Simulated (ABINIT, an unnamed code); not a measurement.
# GeS (Pnma): G0W0 with ABINIT, start to end

Aim: the G0W0 gap of GeS (Pnma) on PBE, step by step.

Calculated with ABINIT 10.8.3; PBE and many-body steps on it, plane waves.

**The experiments to reproduce.**

- Gap 1.78 eV: optical gap: neutral exciton X, direct transition at Gamma, polarized along armchair; exciton binding not added; photoluminescence and reflectance contrast; 5 K; bulk crystal (“Anisotropic Optical and Vibrational Properties of GeS”, 2021, pmc:8624986).

- Gap 1.778 eV: optical gap: free neutral exciton (X) energy extrapolated to 0 K, armchair polarized, from PL; temperature-dependent photoluminescence, O'Donnell fit; 0 K; bulk crystal (about 50 nm thick flake encapsulated in h-BN) (“Optical properties of orthorhombic germanium sulfide: Unveiling the Anisotropic Nature of Wannier Exciton”, 2023, arxiv:2305.00174).

This is a report of a sequence of runs, with most program output left out.

## (1) The starting structure

Symmetry: Pnma, No. 62, orthorhombic system. Conventional cell: a = 10.481 Å, b = 3.646 Å, c = 4.299 Å, α = 90.00°, β = 90.00°, γ = 90.00°. Nearest to Ge lie 3 S at 2.44 to 2.45 Å. Nearest to S lie 3 Ge at 2.44 to 2.45 Å. Farther neighbours and most contacts between anions are not listed.

As a file:

```cif
data_structure
_symmetry_space_group_name_H-M 'Pnma'
_symmetry_Int_Tables_number 62
_cell_length_a 10.4810
_cell_length_b 3.6460
_cell_length_c 4.2990
_cell_angle_alpha 90.000
_cell_angle_beta 90.000
_cell_angle_gamma 90.000
_cell_volume 164.28
loop_
_atom_site_label
_atom_site_type_symbol
_atom_site_symmetry_multiplicity
_atom_site_Wyckoff_symbol
_atom_site_fract_x
_atom_site_fract_y
_atom_site_fract_z
_atom_site_occupancy
Ge1 Ge 4 c 0.12210 0.25000 0.12770 1
S1 S 4 c 0.84950 0.25000 0.50230 1
```

The cell and positions come from the Crystallography Open Database and are kept as given unless a step says otherwise.

## (2) Ground state

This step: ABINIT 10.8.3; DFT, PBE, plane waves, norm-conserving pseudopotentials.

The ground-state density comes first.

Input file run.abi:

```
acell 3*1.0 Angstrom
rprim 
  10.481000000000 0.000000000000 0.000000000000
  0.000000000000 3.646000000000 0.000000000000
  0.000000000000 0.000000000000 4.299000000000
ntypat 2
znucl 32 16
natom 8
typat 1 1 1 1 2 2 2 2
xred 
  0.122100000000 0.250000000000 0.127700000000
  0.377900000000 0.750000000000 0.627700000000
  0.622100000000 0.250000000000 0.372300000000
  0.877900000000 0.750000000000 0.872300000000
  0.849500000000 0.250000000000 0.502300000000
  0.650500000000 0.750000000000 0.002300000000
  0.349500000000 0.250000000000 0.997700000000
  0.150500000000 0.750000000000 0.497700000000
pp_dirpath "pseudos"
pseudos "Ge.upf, S.upf"
ecut 56
ngkpt 2 4 4
nshiftk 1
shiftk 0 0 0
kptopt 1
chksymbreak 0
nband 64
occopt 1
tolvrs 1e-08
nstep 60
prtwf 0
optforces 0
optstress 0
indata_prefix "in"
outdata_prefix "out"
tmpdata_prefix "tmp"
```

Command:

```bash
$ OMP_NUM_THREADS=1 mpirun -n 16 abinit run.abi > log
```

Wall time 3.4 min (16 MPI ranks of Arm Neoverse V1, shared host); peak memory 3 GiB.

This step gave:

| Property | Result |
| --- | --- |
| total energy | -31637.9126 eV |
| gap | 1.131 eV |
| k of the valence top | 0, 0, 0 |
| k of the conduction bottom | 0, 0, 0 |
| least direct gap | 1.131 eV |

The gap is direct, at Γ.

## (3) Bands along the symmetry lines

Levels along a band path, at the cheap level, show where the edges lie and whether the meshes to come will hold them.

Changes to run.abi since step 2:

```diff
@@ -21,14 +21,54 @@
 ecut 56
-ngkpt 2 4 4
-nshiftk 1
-shiftk 0 0 0
-kptopt 1
-chksymbreak 0
-nband 64
-occopt 1
-tolvrs 1e-08
-nstep 60
+iscf -2
+irdden 1
+kptopt 0
+nkpt 40
+kpt 
+  0.00000000 0.00000000 0.00000000
+  0.16666667 0.00000000 0.00000000
+  0.33333333 0.00000000 0.00000000
+  0.50000000 0.00000000 0.00000000
+  0.50000000 0.16666667 0.00000000
+  0.50000000 0.33333333 0.00000000
+  0.50000000 0.50000000 0.00000000
+  0.33333333 0.50000000 0.00000000
+  0.16666667 0.50000000 0.00000000
+  0.00000000 0.50000000 0.00000000
+  0.00000000 0.33333333 0.00000000
+  0.00000000 0.16666667 0.00000000
+  0.00000000 0.00000000 0.00000000
+  0.00000000 0.00000000 0.16666667
+  0.00000000 0.00000000 0.33333333
+  0.00000000 0.00000000 0.50000000
+  0.16666667 0.00000000 0.50000000
+  0.33333333 0.00000000 0.50000000
+  0.50000000 0.00000000 0.50000000
+  0.50000000 0.16666667 0.50000000
+  0.50000000 0.33333333 0.50000000
+  0.50000000 0.50000000 0.50000000
+  0.33333333 0.50000000 0.50000000
+  0.16666667 0.50000000 0.50000000
+  0.00000000 0.50000000 0.50000000
+  0.00000000 0.33333333 0.50000000
+  0.00000000 0.16666667 0.50000000
+  0.00000000 0.00000000 0.50000000
+  0.50000000 0.00000000 0.00000000
+  0.50000000 0.00000000 0.16666667
+  0.50000000 0.00000000 0.33333333
+  0.50000000 0.00000000 0.50000000
+  0.00000000 0.50000000 0.00000000
+  0.00000000 0.50000000 0.16666667
+  0.00000000 0.50000000 0.33333333
+  0.00000000 0.50000000 0.50000000
+  0.50000000 0.50000000 0.00000000
+  0.50000000 0.50000000 0.16666667
+  0.50000000 0.50000000 0.33333333
+  0.50000000 0.50000000 0.50000000
+istwfk *1
+nband 63
+nbdbuf 2
+tolwfr 1e-08
+nstep 40
 prtwf 0
-optforces 0
-optstress 0
+prtvol 0
 indata_prefix "in"
```

Elapsed: 2.8 min, on 16 MPI ranks; peak memory 2.6 GiB; 44 min of CPU time.

This step gave:

```
gap                        : 1.131 eV
k of the valence top       : 0, 0, 0
k of the conduction bottom : 0, 0, 0
least direct gap           : 1.131 eV
```

The gap is 1.131 eV, as in the run before at this level.

The electronic bands at the labelled points (eV, zero at the top of the highest filled band):

| point | band 53 | band 54 | band 55 | band 56 | band 57 | band 58 | band 59 | band 60 |
| --- | --- | --- | --- | --- | --- | --- | --- | --- |
| Γ | -1.66 | -0.85 | -0.84 | 0.00 | 1.13 | 2.58 | 2.79 | 3.06 |
| X | -1.90 | -1.90 | -0.36 | -0.36 | 2.42 | 2.42 | 2.63 | 2.63 |
| S | -1.48 | -1.48 | -1.48 | -1.48 | 1.84 | 1.84 | 1.84 | 1.84 |
| Y | -1.45 | -1.45 | -1.11 | -1.11 | 1.56 | 1.56 | 1.60 | 1.60 |
| Γ | -1.66 | -0.85 | -0.84 | 0.00 | 1.13 | 2.58 | 2.79 | 3.06 |
| Z | -0.95 | -0.95 | -0.18 | -0.18 | 1.74 | 1.74 | 2.61 | 2.61 |
| U | -0.73 | -0.73 | -0.21 | -0.21 | 1.72 | 1.72 | 2.47 | 2.47 |
| R | -1.44 | -1.44 | -1.44 | -1.44 | 2.85 | 2.85 | 2.85 | 2.85 |
| T | -2.17 | -2.17 | -1.38 | -1.38 | 3.16 | 3.16 | 3.33 | 3.33 |
| Z | -0.95 | -0.95 | -0.18 | -0.18 | 1.74 | 1.74 | 2.61 | 2.61 |
| jump to X | -1.90 | -1.90 | -0.36 | -0.36 | 2.42 | 2.42 | 2.63 | 2.63 |
| U | -0.73 | -0.73 | -0.21 | -0.21 | 1.72 | 1.72 | 2.47 | 2.47 |
| jump to Y | -1.45 | -1.45 | -1.11 | -1.11 | 1.56 | 1.56 | 1.60 | 1.60 |
| T | -2.17 | -2.17 | -1.38 | -1.38 | 3.16 | 3.16 | 3.33 | 3.33 |
| jump to S | -1.48 | -1.48 | -1.48 | -1.48 | 1.84 | 1.84 | 1.84 | 1.84 |
| R | -1.44 | -1.44 | -1.44 | -1.44 | 2.85 | 2.85 | 2.85 | 2.85 |

## (4) Empty states on the mesh, 1×4×4 mesh, 430 bands

The sums over transitions need many empty states on a uniform mesh; this step solves for them.

Input file run.abi:

```
acell 3*1.0 Angstrom
rprim 
  10.481000000000 0.000000000000 0.000000000000
  0.000000000000 3.646000000000 0.000000000000
  0.000000000000 0.000000000000 4.299000000000
ntypat 2
znucl 32 16
natom 8
typat 1 1 1 1 2 2 2 2
xred 
  0.122100000000 0.250000000000 0.127700000000
  0.377900000000 0.750000000000 0.627700000000
  0.622100000000 0.250000000000 0.372300000000
  0.877900000000 0.750000000000 0.872300000000
  0.849500000000 0.250000000000 0.502300000000
  0.650500000000 0.750000000000 0.002300000000
  0.349500000000 0.250000000000 0.997700000000
  0.150500000000 0.750000000000 0.497700000000
pp_dirpath "pseudos"
pseudos "Ge.upf, S.upf"
ecut 56
ngkpt 1 4 4
nshiftk 1
shiftk 0 0 0
kptopt 1
chksymbreak 0
iscf -2
irdden 1
istwfk *1
nband 430
nbdbuf 38
tolwfr 1e-09
nstep 60
prtvol 0
indata_prefix "in"
outdata_prefix "out"
tmpdata_prefix "tmp"
```

Command:

```bash
$ OMP_NUM_THREADS=1 mpirun -n 9 abinit run.abi > log
```

The job ended after 13 min (9 MPI ranks; peak memory 2.6 GiB).

Numbers from this step:

```yaml
gap: 1.131 eV
k_of_the_valence_top: 0, 0, 0
k_of_the_conduction_bottom: 0, 0, 0
least_direct_gap: 1.131 eV
k_points_computed: 9
lowest_point_of_the_top_converged_band_above_the_valence_top: 83.2924 eV
```

On this mesh the gap is 1.131 eV.

## (5) Screening, 1×4×4 mesh, 392 bands, screening to 217.7 eV

The RPA dielectric matrix is built and inverted for each q.

This step: RPA screening on PBE, plane waves, norm-conserving pseudopotentials.

Changes to run.abi since step 4:

```diff
@@ -26,10 +26,11 @@
 chksymbreak 0
-iscf -2
-irdden 1
 istwfk *1
-nband 430
-nbdbuf 38
-tolwfr 1e-09
-nstep 60
-prtvol 0
+occopt 1
+irdwfk 1
+optdriver 3
+nband 392
+ecuteps 8
+inclvkb 2
+awtr 1
+symchi 1
 indata_prefix "in"
@@ -37 +38,2 @@
 tmpdata_prefix "tmp"
+gwmem 10
```

Command:

```bash
$ OMP_NUM_THREADS=1 mpirun -n 16 abinit run.abi > log
```

Wall time 24 min (16 MPI ranks); peak memory 9.3 GiB.

This step gave:

```yaml
eps_infinity_with_local_fields_on_this_mesh_along_the_program_s_q_direction: 11.84
the_same_without_local_fields: 13.69
plasma_frequency: 30.66 eV
plane_waves_in_the_screening_matrix: 1203
```

Local fields lower ε∞ by 14 %. On a Γ-centred mesh this coarse the value itself is usually too large, while a short band sum pulls it down.

## (6) Self-energy, 1×4×4 mesh, 392 bands, screening to 217.7 eV

The self-energy is evaluated for the states that the input lists, and the levels follow from it, in one-shot runs by the linearised quasiparticle equation.

This step: G0W0 on PBE, plane waves, norm-conserving pseudopotentials.

Changes to run.abi since step 5:

```diff
@@ -29,8 +29,15 @@
 irdwfk 1
-optdriver 3
+optdriver 4
 nband 392
+gwcalctyp 0
+ecutsigx 56
+symsigma 1
+nkptgw 1
+kptgw 
+  0.0000000000 0.0000000000 0.0000000000
+bdgw 
+  55 58
 ecuteps 8
-inclvkb 2
-awtr 1
-symchi 1
+irdscr 1
+ppmodel 1
 indata_prefix "in"
```

The job ended after 70 s (16 MPI ranks; peak memory 17 GiB).

Numbers from this step:

- G0W0 gap on the points computed: 1.747 eV
- starting gap on the mesh: 1.131 eV
- k of the valence top: 0, 0, 0
- k of the conduction bottom: 0, 0, 0
- Z at the valence top: 0.774
- Z at the conduction bottom: 0.794
- least direct G0W0 gap on the computed points: 1.747 eV

The gap on the mesh goes from 1.13 eV to 1.75 eV, a correction of +0.62 eV.

Limits: finite bands, cutoff and mesh; no spin-orbit coupling; coarse k mesh. v1 is the top filled band, c1 the lowest empty one. Levels before and after the correction, in eV, zero at the valence-band top of each column:

|  | conduction bottom | valence top |
| --- | --- | --- |
| Kohn-Sham | 1.13 | 0.00 |
| G0W0 | 1.75 | 0.00 |

|  | level | energy (eV) |
| --- | --- | --- |
| Kohn-Sham | Γ v2 | -0.840 |
| Kohn-Sham | Γ v1 | 0.000 |
| Kohn-Sham | Γ c1 | 1.131 |
| Kohn-Sham | Γ c2 | 2.585 |
| G0W0 | Γ v2 | -0.922 |
| G0W0 | Γ v1 | 0.000 |
| G0W0 | Γ c1 | 1.747 |
| G0W0 | Γ c2 | 3.170 |

## (7) Where the time went

Times are wall times on the hardware named with each run, good to a factor of about two.

| step | time | share | memory (GiB) |
| --- | --- | --- | --- |
| ground state | 3.4 min | 8 % | 3.0 |
| bands along the symmetry lines | 2.8 min | 6 % | 2.6 |
| empty states on the mesh | 13 min | 30 % | 2.6 |
| screening | 24 min | 54 % | 9.3 |
| self-energy | 70 s | 3 % | 17 |

## (8) Outcome

```
PBE gap              : 1.13 eV, direct
G0W0 gap on the mesh : 1.75 eV
GW settings          : 1×4×4 mesh, 392 bands, screening to 217.7 eV, Godby-Needs plasmon pole
known limits         : not at the basis limit; no spin-orbit coupling; coarse k mesh
```

**Reading.** G0W0 moves the gap on the mesh from 1.13 eV to 1.75 eV (+0.62 eV), with Z of 0.77 and 0.79 at the edges. Local fields lower the RPA ε∞ on this mesh from 13.69 to 11.84; a Γ-centred mesh this coarse tends to raise both, most where the direct gap is narrow, while a short band sum lowers them. Only 1 of the mesh's irreducible points was corrected, so a valley elsewhere could overtake. The dearest step here is «screening». Against experiment, by G0W0@PBE: the direct gap of 1.75 eV lies −0.03 eV from the measured 1.78 eV (exciton, 5 K, 2021); the direct gap of 1.75 eV lies −0.03 eV from the measured 1.778 eV (exciton, 0 K, encapsulated, 2023). An exciton line or allowed optical edge lies below the quasiparticle gap by the binding energy; a forbidden edge can push the onset above it. The calculation has static nuclei and no excitons; a measured gap holds zero-point and thermal motion, which mostly lowers it. Bands and cutoff are finite, so the gap is not at the basis limit. The miss can reach some tenths of an eV and take either sign; the mesh is an error of its own. In the G0W0 run levels were corrected at 1 k point alone, so a gap called «on the mesh» is the least over those, and an edge elsewhere would be missed. The 1×4×4 mesh is coarse for this cell, which bears on the long-range parts of exchange and screening. The many-body steps are scalar-relativistic: spin-orbit coupling is not in them.

[Paths, hosts, dates, memory and timing lines, banners, echoed tables and standing remarks are left out of the program output.]

[Logs are printed without paths, hosts, clocks, repeated set-up lines and the standing remarks that a program may print on its own settings, such as how far it seeks lower states.]

[Runs of the session that timed out or met a known fault of the program may be left out.]

[Hosts, paths, dates, database ids (printed as entryN), source tags and the programs' standing remarks are cut or masked in the printed files.]

[G0W0 gaps are taken among the corrected bands and points alone; a level outside them can change the order at an edge.]

[Where the unnamed code stands beside ABINIT at settings called matched, ABINIT's density can come from a denser mesh and the files from another edition; pairs whose starting gaps differed by over 0.03 eV were left out, so agreement reads better than it is.]
